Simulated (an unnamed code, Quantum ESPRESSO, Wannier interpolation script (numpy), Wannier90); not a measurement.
## MgCd: intrinsic spin Hall effect

How well does MgCd turn a charge current into a spin current?

Calculated with the unnamed code; PBE, plane waves, spinors with spin–orbit coupling; Wannier interpolation.

### Step 1. Starting point

It takes space group P4/mmm (No. 123, tetragonal). The conventional cell has a = 3.314 Å, b = 3.314 Å, c = 3.836 Å, α = 90.00°, β = 90.00°, γ = 90.00°. Mg has 8 Cd at 3.03 Å and 4 Mg at 3.31 Å nearest. Nearest to Cd lie 8 Mg at 3.03 Å and 4 Cd at 3.31 Å. Farther neighbours are not listed.

The cell is taken from the Materials Project. The cell comes from a database of computed structures and need not be a phase that has been made.

### Step 2. Self-consistent run

Without spin–orbit coupling the spin Hall conductivity of a non-magnetic crystal vanishes, so the run uses two-component states. It also sets the energy scale for the windows of the Wannier step. A path through the zone is solved too, as a test for the model.

File input.yaml:

```yaml
crystal:
  lattice:
    - [3.31428776, 0.0, 0.0]
    - [0.0, 3.31428776, 0.0]
    - [0.0, 0.0, 3.83553845]
  atoms:
    - { symbol: Mg, position: [0.5, 0.5, 0.5] }
    - { symbol: Cd, position: [0.0, 0.0, 0.0] }
kpoints:
  mp_grid: { grid: [6, 6, 6] }
  band_path:
    path:
      - [0.0, 0.0, 0.0]
      - [0.0, 0.5, 0.0]
      - [0.5, 0.5, 0.0]
      - [0.0, 0.0, 0.0]
      - [0.0, 0.0, 0.5]
      - [0.0, 0.5, 0.5]
    npoints: 15
scf:
  occupations: { method: fermi_dirac, width: 0.05 }
  n_extra_bands: 14
  max_iter: 120
hamiltonian:
  xc: pbe
magnetization:
  noncollinear: true
  spin_orbit: true
output:
  write_bands: true
  eigenvalues: true
checkpoint:
  write: ck
```

Started as:

```bash
dft run input.yaml --threads 2 --pin off --max-ram 6144MiB --backend cpu --events-out ev --progress --plain --runs-dir out
```

Numbers of over 12 decimals in the logs are rounded to 6 here.

The log of the run:

```text
scf.n_extra_bands = 14 over 30 filled bands (N_el = 30.0): the run solves 44 bands
Engine: dft, aarch64-unknown-linux-gnu
Pseudopotentials: kind: paw_fr
Pseudopotential: Mg, paw_fr, valence charge 10, recommended cutoff 420 eV (normal), Mg.paw#standard-fr
Pseudopotential: Cd, paw_fr, valence charge 20, recommended cutoff 420 eV (normal), Cd.paw#standard-fr
Functional definition: PBE
  parameter kappa = 0.804
  parameter beta = 0.066725
  exchange = pbe_x(kappa = kappa, mu = beta*pi^2/3)
  correlation = pbe_c(beta = beta)
non-collinear run that drives no moment, with spin-orbit: no starting moment large enough to seed its density (crystal.atoms[].spin), no starting occupations that ask for one, no magnetisation constraint and no magnetic field, so the semilocal B_xc is pinned to zero
Crystal: 2 atoms, lattice volume = 42.131 Å³
Basis set: ecut = 420 eV, 821 PW (Γ)
Bands: 44, of which v1, the nominal top of the filled ones, is band 30 counted from 1 (29 counted from 0)
Symmetry: 16 space group operations + 16 with time reversal
Magnetic group: BNS 123.340 (UNI 1000), of the structure as read, at distance tolerance 3.5e-5 Å
k-points: 40 of 216
Projection manifold: j_resolved (fully-relativistic pseudo-atomic orbitals)
Non-local potential: Mg, projectors of the file, l = 0: 3, l = 1: 4, l = 2: 2
Non-local potential: Cd, projectors of the file, l = 0: 3, l = 1: 4, l = 2: 4, l = 3: 2
PAW form: soft (Blöchl's): semilocal exchange-correlation on the pseudo side does not see the compensation charge
PAW one-centre angular grid: Mg, 110 points (default); XC on 96 Gauss nodes
PAW one-centre angular grid: Cd, 590 points (default); XC on 64 Gauss nodes
Initial density: superposition of atomic densities (chi_scale 0.1, normalization cell, long waves kept (reshape's long-wave potential 0.00 eV rms))
Initial wavefunctions: pseudopotential atomic-orbital guess
Functional: x = pbe(κ = 0.804, μ = 0.219515), c = pbe(β = 0.066725)
SCF iter   1: F=—  HF=-10181.498619 eV  |F-HF|=—  |Δ(HF+E_count)|=         —  Δρ=4.58e-2  dr2=1.17e0  dr2_m=0.00e0 (ungated)  ethr=3.10e-3  |M|=0.00e0 ∫|m|=0.00e0 μB  |m|>n=0.0e0 m-floor=0.0e0 τ_xc=0.0e0  β_m=0.30  ⟨swp⟩=7.8  Hψ=4144  notcnv=0  defer=64
preconditioner: auto → Kerker (q_TF=auto, 2.578 Å⁻¹)  [metal: Δε(μ)=0.038 eV  Ē_g=13.474 eV  σ=0.050 eV  W_gap=0.19  n_scr=14 (ndim 8)  ℏωp=21.4 eV  f_vac=0.000  D(μ)=0.96/eV (n_scr^D=6)]
spin=Noncollinear: Kerker preconditioning applied to the charge; magnetization (m_x, m_y, m_z) channels mix plain (no charge-response kernel on spin).
SCF iter   2: F=—  HF=-10181.294398 eV  |F-HF|=—  |Δ(HF+E_count)|=   2.04e-1  Δρ=2.84e-2  dr2=5.10e-1  dr2_m=0.00e0 (ungated)  ethr=3.10e-3  |M|=0.00e0 ∫|m|=0.00e0 μB  |m|>n=0.0e0 m-floor=0.0e0 τ_xc=0.0e0  β_m=0.55  ⟨swp⟩=2.0  Hψ=1177  notcnv=0  defer=250
SCF iter   3: F=—  HF=-10181.153938 eV  |F-HF|=—  |Δ(HF+E_count)|=   1.40e-1  Δρ=8.95e-3  dr2=3.08e-2  dr2_m=0.00e0 (ungated)  ethr=1.70e-3  |M|=0.00e0 ∫|m|=0.00e0 μB  |m|>n=0.0e0 m-floor=0.0e0 τ_xc=0.0e0  β_m=0.77  ⟨swp⟩=2.1  Hψ=1181  notcnv=0  defer=262
SCF iter   4: F=—  HF=-10181.149463 eV  |F-HF|=—  |Δ(HF+E_count)|=   4.48e-3  Δρ=1.18e-3  dr2=8.70e-4  dr2_m=0.00e0 (ungated)  ethr=1.03e-4  |M|=0.00e0 ∫|m|=0.00e0 μB  |m|>n=0.0e0 m-floor=0.0e0 τ_xc=0.0e0  β_m=0.89  ⟨swp⟩=3.0  Hψ=1689  notcnv=0  defer=260
SCF iter   5: F=—  HF=-10181.149416 eV  |F-HF|=—  |Δ(HF+E_count)|=   4.68e-5  Δρ=4.75e-4  dr2=9.03e-5  dr2_m=0.00e0 (ungated)  ethr=2.90e-6  |M|=0.00e0 ∫|m|=0.00e0 μB  |m|>n=0.0e0 m-floor=0.0e0 τ_xc=0.0e0  β_m=0.94  ⟨swp⟩=2.0  Hψ=1032  notcnv=0  defer=260
SCF iter   6: F=—  HF=-10181.149399 eV  |F-HF|=—  |Δ(HF+E_count)|=   1.69e-5  Δρ=1.38e-4  dr2=9.65e-6  dr2_m=0.00e0 (ungated)  ethr=3.01e-7  |M|=0.00e0 ∫|m|=0.00e0 μB  |m|>n=0.0e0 m-floor=0.0e0 τ_xc=0.0e0  β_m=0.97  ⟨swp⟩=2.5  Hψ=1358  notcnv=0  defer=260
SCF iter   7: F=—  HF=-10181.149398 eV  |F-HF|=—  |Δ(HF+E_count)|=   1.75e-6  Δρ=3.96e-5  dr2=9.67e-7  dr2_m=0.00e0 (ungated)  ethr=3.22e-8  |M|=0.00e0 ∫|m|=0.00e0 μB  |m|>n=0.0e0 m-floor=0.0e0 τ_xc=0.0e0  β_m=0.95  ⟨swp⟩=2.0  Hψ=1291  notcnv=0  defer=260
SCF iter   8: F=-10181.149397 eV  HF=-10181.149397 eV  |F-HF|=2.56e-8  |Δ(HF+E_count)|=   3.20e-7  Δρ=1.35e-5  dr2=9.45e-8  dr2_m=0.00e0 (ungated)  ethr=3.33e-10  |M|=0.00e0 ∫|m|=0.00e0 μB  |m|>n=0.0e0 m-floor=0.0e0 τ_xc=0.0e0  ⟨swp⟩=9.3  Hψ=3363  notcnv=0
SCF 1 converged in 8 iterations: F = -10181.149397 eV  dr2 = 9.45e-8
  greatest PAW one-centre occupation: 1.000 electrons in one spin orbital (limit 2), on the Cd atom at site 1 (counted from 0), in its partial waves of l = 0
NSCF: frozen V_eff on 76 k-points
SCF converged after 8 iterations
Magnetization: |M| = 0.0000 μB,  M = (+0.0000, +0.0000, +0.0000) μB
Absolute magnetization: 0.0000 μB (∫|m|)
  site 0: m = (+0.0000, +0.0000, +0.0000) μB, |m| = 0.0000 μB  (R = 1.25 Å)
  site 1: m = (+0.0000, +0.0000, +0.0000) μB, |m| = 0.0000 μB  (R = 1.25 Å)
Free energy (F): -10181.149397 eV
Harris-Foulkes:  -10181.149397 eV  (|F-HF|=2.56e-8)
Internal energy: -10181.140511 eV  (E = F + TS)
E sigma→0 (E₀):  -10181.144954 eV
Entropy (-TS):   -0.008886 eV (-4.443 meV/atom)
Fermi energy:    10.760891 eV
--- Per-component energies (eV) ---
  E_band       = -781.322662
  E_kinetic    = 580.484981
  E_local      = -4758.350517  (includes V_loc(G=0)·N_el)
  E_nonlocal   = 124.684156
  E_hartree    = 2047.946782
  E_xc         = -206.525349
  E_vxc        = -260.151598  (∫ρ·V_xc dr)
  E_paw        = -4375.050138  (= ΣΔE_a)
  E_vpaw       = -563.872441  (= ΣTr[D̂ρ^β])
  E_aug_tail   = 0.000012  (compensation charges beyond the density's cutoff)
  E_ewald      = -3594.330438
  E_smearing   = -0.008886  (= −TS)
  E_closure    = 0.000000  (closes the sum)
  Σ components = -10181.149397   (vs F -10181.149397, Δ=0.00e0)
--- Band table (eV; the first three rows and the last of 40) ---
  k-point 0: bands = [... 26 lower, 2.5402, 2.5402, 12.3900, 12.3900, 14.8715, 14.8715, 15.7482, 15.7482, ... 10 higher]
  k-point 1: bands = [... 26 lower, 2.8511, 2.8511, 10.2041, 10.2041, 16.0579, 16.0579, 16.2817, 16.2817, ... 10 higher]
  k-point 2: bands = [... 26 lower, 3.7951, 3.7951, 7.5901, 7.5901, 16.9553, 16.9553, 17.2008, 17.2008, ... 10 higher]
  k-point 39: bands = [... 26 lower, 11.4126, 11.4126, 11.7279, 11.7279, 11.9728, 11.9728, 12.4127, 12.4127, ... 10 higher]
```

The job ended after 13 s (2 threads of Arm Neoverse V1, shared host; peak memory 0.43 GiB).

Numbers from this step:

```yaml
fermi_energy: 10.76 eV
```

The run, held to time reversal, converged; its Fermi energy lies at 10.76 eV on this program's zero.

### Step 3. Overlaps and projections

Hall sums need up to millions of k-points, far too many to solve directly. Wannier functions carry the Hamiltonian from a coarse mesh to any point. States in the frozen window are kept exactly on the mesh, and the wide outer window gives the s and p orbitals states to project on.

Trial orbitals: Mg 3s, Mg 3p, Cd 5s, Cd 5p and Cd 4d (26 spinor functions). The windows are counted from the Fermi energy of the run before: outer to 32.6 eV above it, frozen to 3.0 eV.

input.yaml, the sections that differ from step 2:

```yaml
kpoints:
  mp_grid: { grid: [6, 6, 6] }
checkpoint:
  read: ck
output:
  wannier:
    kmesh: [4, 4, 4]
    projections:
      - { species: Mg, l: s, shell: 3 }
      - { species: Mg, l: p, shell: 3 }
      - { species: Cd, l: s, shell: 5 }
      - { species: Cd, l: p, shell: 5 }
      - { species: Cd, l: d, shell: 4 }
    seedname: w
    disentanglement: { window: [1.15, 43.38], frozen_window: [1.15, 13.74] }
# crystal, scf, hamiltonian, magnetization: as in step 2
```

The log of the run:

```text
Mg: the file doesn't list 3p, so it is added from the neutral free atom; the dataset's partial waves leave at most 1.8e-2 of an orbital's norm unspanned inside its sphere
Cd: the file doesn't list 5p, so it is added from the neutral free atom; the dataset's partial waves leave at most 1.4e-2 of an orbital's norm unspanned inside its sphere
[...]
Crystal: 2 atoms, lattice volume = 42.131 Å³
Basis set: ecut = 420 eV, 821 PW (Γ)
Bands: 44, of which v1, the nominal top of the filled ones, is band 30 counted from 1 (29 counted from 0)
[... 1 set-up line left out ...]
[...]
k-points: 40 of 216
Projection manifold: j_resolved (fully-relativistic pseudo-atomic orbitals)
[...]
Stability of the state it starts from, as read at its close in the noncollinear treatment: not read negative (Ritz values of 1 − χ₀K, real part plus size of imaginary part, from 0.98 to 1.1, by its mixing steps under the symmetry group of the SCF that read it)
[...]
iter 1 solved again at ethr=1.10e-7 eV; its pass at ethr=3.10e-3 eV (dr2=3.31e-5 eV) is discarded
[...]
SCF iter   2: F=-10181.149397 eV  HF=-10181.149397 eV  |F-HF|=1.64e-8  |Δ(HF+E_count)|=   1.16e-6  Δρ=1.04e-5  dr2=6.39e-8  dr2_m=0.00e0 (ungated)  ethr=3.14e-10  |M|=0.00e0 ∫|m|=0.00e0 μB  |m|>n=0.0e0 m-floor=0.0e0 τ_xc=0.0e0  ⟨swp⟩=5.4  Hψ=2494  notcnv=0
SCF 1 converged in 2 iterations: F = -10181.149397 eV  dr2 = 6.39e-8
[...]
NSCF: frozen V_eff on 21 k-points
WARN: eigensolver did not converge (k=0): 2 band(s) unlocked after 20 sweeps at ethr=3.44e-12 eV (storage-precision floor; scheduled 1.00e-12 eV) (lowest unlocked band 42, counted from 0; max residual 2.37e-5 eV among the unlocked bands, 2.37e-5 eV over every band; other slots of this pass that fall short are told together in one closing line; warning suppressed until the next SCF loop or pass starts)
WARN: eigensolver did not converge in 3 slots of this pass, the one above among them; of largest residual over every band (k=20): 2 band(s) unlocked (lowest unlocked band 42, counted from 0; max residual 6.52e-5 eV among the unlocked bands, 6.52e-5 eV over every band); of lowest unlocked band (k=0): band 42
the Wannier pass solved 21 of the 64 points of its mesh, and has the states at the others by symmetry: states obtained by the crystal's operations at points that were solved too leave a residual of 7.29e-13 eV (read by the count's bands and the next), within 1.11e-5 eV
[...]
SCF converged after 2 iterations
Magnetization: |M| = 0.0000 μB,  M = (+0.0000, +0.0000, +0.0000) μB
Absolute magnetization: 0.0000 μB (∫|m|)
  site 0: m = (+0.0000, +0.0000, +0.0000) μB, |m| = 0.0000 μB  (R = 1.25 Å)
  site 1: m = (+0.0000, +0.0000, +0.0000) μB, |m| = 0.0000 μB  (R = 1.25 Å)
Free energy (F): -10181.149397 eV
[...]
Internal energy: -10181.140512 eV  (E = F + TS)
E sigma→0 (E₀):  -10181.144954 eV
Entropy (-TS):   -0.008886 eV (-4.443 meV/atom)
Fermi energy:    10.760900 eV
[...]
--- Band table (eV; the first three rows and the last of 40) ---
  k-point 0: bands = [... 26 lower, 2.5402, 2.5402, 12.3900, 12.3900, 14.8715, 14.8715, 15.7482, 15.7482, ... 10 higher]
  k-point 1: bands = [... 26 lower, 2.8511, 2.8511, 10.2041, 10.2041, 16.0579, 16.0579, 16.2817, 16.2817, ... 10 higher]
  k-point 2: bands = [... 26 lower, 3.7951, 3.7951, 7.5901, 7.5901, 16.9553, 16.9553, 17.2008, 17.2008, ... 10 higher]
  k-point 39: bands = [... 26 lower, 11.4126, 11.4126, 11.7279, 11.7279, 11.9728, 11.9728, 12.4127, 12.4127, ... 10 higher]
```

Run time: 29 s. Hardware: 2 threads; peak memory 0.51 GiB; 54 s of CPU time.

The run warns that some states missed the solver's threshold; the test on the path below shows whether that reached the model.

The run wrote the overlaps, projections and energies for the next step.

### Step 4. Sums over the zone

The spin Berry curvature peaks sharply where spin–orbit coupling splits states near the Fermi energy, so the sum is repeated on finer meshes, and a temperature smooths the occupation step.

A script picks the subspace from the projections, lowers the spread by a short descent, and takes spin and orbital operators from the orthonormalised projections. Pairs of states closer than 0.02 eV are damped in the spin and orbital sums (the key broadening serves the optics alone). Meshes are rounded to multiples of the Wannier mesh, and the results are averaged over the point group, which imposes its zeros and equalities. The tops of the windows are set anew from the energies on the Wannier mesh. The key l_leaves_out drops the listed p shells from the orbital operator. 

File berry.in:

```
seed = w
model = projections
fermi_energy = 10.76089
temperature = 300
threads = 2
electrons = 14
meshes = 24 24 24  48 48 48  72 72 72
reduce_mesh = true
outer_window = 1.15 43.11
frozen_window = 1.15 13.76
subspace_iterations = 15
spread_steps = 150
start = atomic
l_leaves_out = 2 4  # p shells of the metals
broadening = 0.2
bands_file = bands.tsv
path = 0 0 0  0 0.5 0  0.5 0.5 0  0 0 0  0 0 0.5  0 0.5 0.5
check_window = 1.5
```

Started as:

```bash
python berry.py berry.in
```

The log of the run:

```text
Wannier interpolation of Berry-phase quantities

 bands 88, functions 26, k-points 64 (4 4 4), neighbours 6
 states in the outer window: 58 to 70; frozen: 14 to 22
 subspace: Omega_I = 23.7701 A^2 after 15 iterations; least singular value of the projections 1.42e-01; spread descent 27 steps; share on the trial orbitals 0.9880
 total spread 38.4168 A^2
   n      centre (A)                     spread (A^2)
   1    1.6571    1.6571    1.9178     2.0881
   2    1.6571    1.6571    1.9178     2.0881
   3    1.6571    1.6571    1.9178     1.9589
   4    1.6571    1.6571    1.9178     1.9589
   5    1.6571    1.6571    1.9178     1.9328
   6    1.6571    1.6571    1.9178     1.9328
[...]
sums are averaged over 32 operations of the point group (16 with time reversal)
 Fermi level of the model for 14 electrons at 300 K: 10.7581 eV (-3 meV from the typed one)

 bands on the path within 1.5 eV of the Fermi level: miss against the run's own, r.m.s. 174.5 meV, largest 414 meV (182 levels)
 model ready after 8 s

 anomalous Hall conductivity at the Fermi level (S/cm)
   mesh            T = 0: yz          zx          xy    |  T: yz          zx          xy       seconds   points summed
   24   24   24          0.0         0.0         0.0  |         0.0         0.0         0.0       8.6     13824
   48   48   48          0.0         0.0         0.0  |         0.0         0.0         0.0       7.7     12544
   72   72   72          0.0         0.0         0.0  |         0.0         0.0         0.0      21.8     35200
 mesh 24 24 24: spin Hall z:xy x:yz y:zx      61.2      35.9      20.4; orbital      54.3      54.4      82.4; Nernst   0.000   0.000   0.000
 mesh 48 48 48: spin Hall z:xy x:yz y:zx     154.6      20.0      36.4; orbital      55.9      53.5      80.6; Nernst   0.000   0.000   0.000
 mesh 72 72 72: spin Hall z:xy x:yz y:zx     106.3      21.3      19.1; orbital      54.8      53.1      79.6; Nernst   0.000   0.000   0.000
 largest part removed by the averaging on the shifted mesh 24 24 24 (noise of model and mesh): ahc 0, shc 30, ohc 3

 at the Fermi level, T = 300 K: states below 13.998, density of states 0.595 /eV a cell
[...]
plasma energies xx yy zz (eV):    8.331    8.331    9.347
[...]
spin Hall conductivity ((hbar/e) S/cm); rows current, columns field
   x         0.0        0.0        0.0
             0.0        0.0       21.3
             0.0      -19.1        0.0
   y         0.0        0.0      -21.3
             0.0        0.0        0.0
            19.1        0.0        0.0
   z         0.0      106.3        0.0
          -106.3        0.0        0.0
             0.0        0.0        0.0
 orbital (atom-centred) Hall conductivity ((hbar/e) S/cm); rows current, columns field
   x         0.0        0.0        0.0
             0.0        0.0       53.1
             0.0      -79.6        0.0
   y         0.0        0.0      -53.1
             0.0        0.0        0.0
            79.6        0.0        0.0
   z         0.0       54.8        0.0
           -54.8        0.0        0.0
             0.0        0.0        0.0
[...]
done after 46 s
```

It took 46 s on 2 threads; peak memory 0.29 GiB; 88 s of CPU time.

The model misses the run's bands near the Fermi energy by more than 50 meV r.m.s. or 400 meV, so its sums are not taken as properties.

Numbers from this step:

* least singular value of the projections: 0.1422
* miss along the path near the Fermi energy, r.m.s.: 0.1745 eV
* miss along the path near the Fermi energy, largest: 0.4142 eV

### Step 5. What came out

* Hall conductivities: none obtained

**Reading.** No Hall value is taken from this chain: the model missed its limits, as told above.

[Logs and program files are shortened in this print: banners, set-up blocks, solver, clock and traceback lines can be left out without a mark of their own.]

[Logs are printed without paths, hosts, clocks, repeated set-up lines and the standing remarks that a program may print on its own settings, such as how far it seeks lower states.]

[Hosts, paths, dates, database ids (printed as entryN), source tags and the programs' standing remarks are cut or masked in the printed files.]

[Where a cell is said to come from a database of computed structures, the database is the Materials Project.]

[Lattice constants of own cells that a recipe calls measured were typed without a cited source.]

[This study's Quantum ESPRESSO runs used version 7.5.]
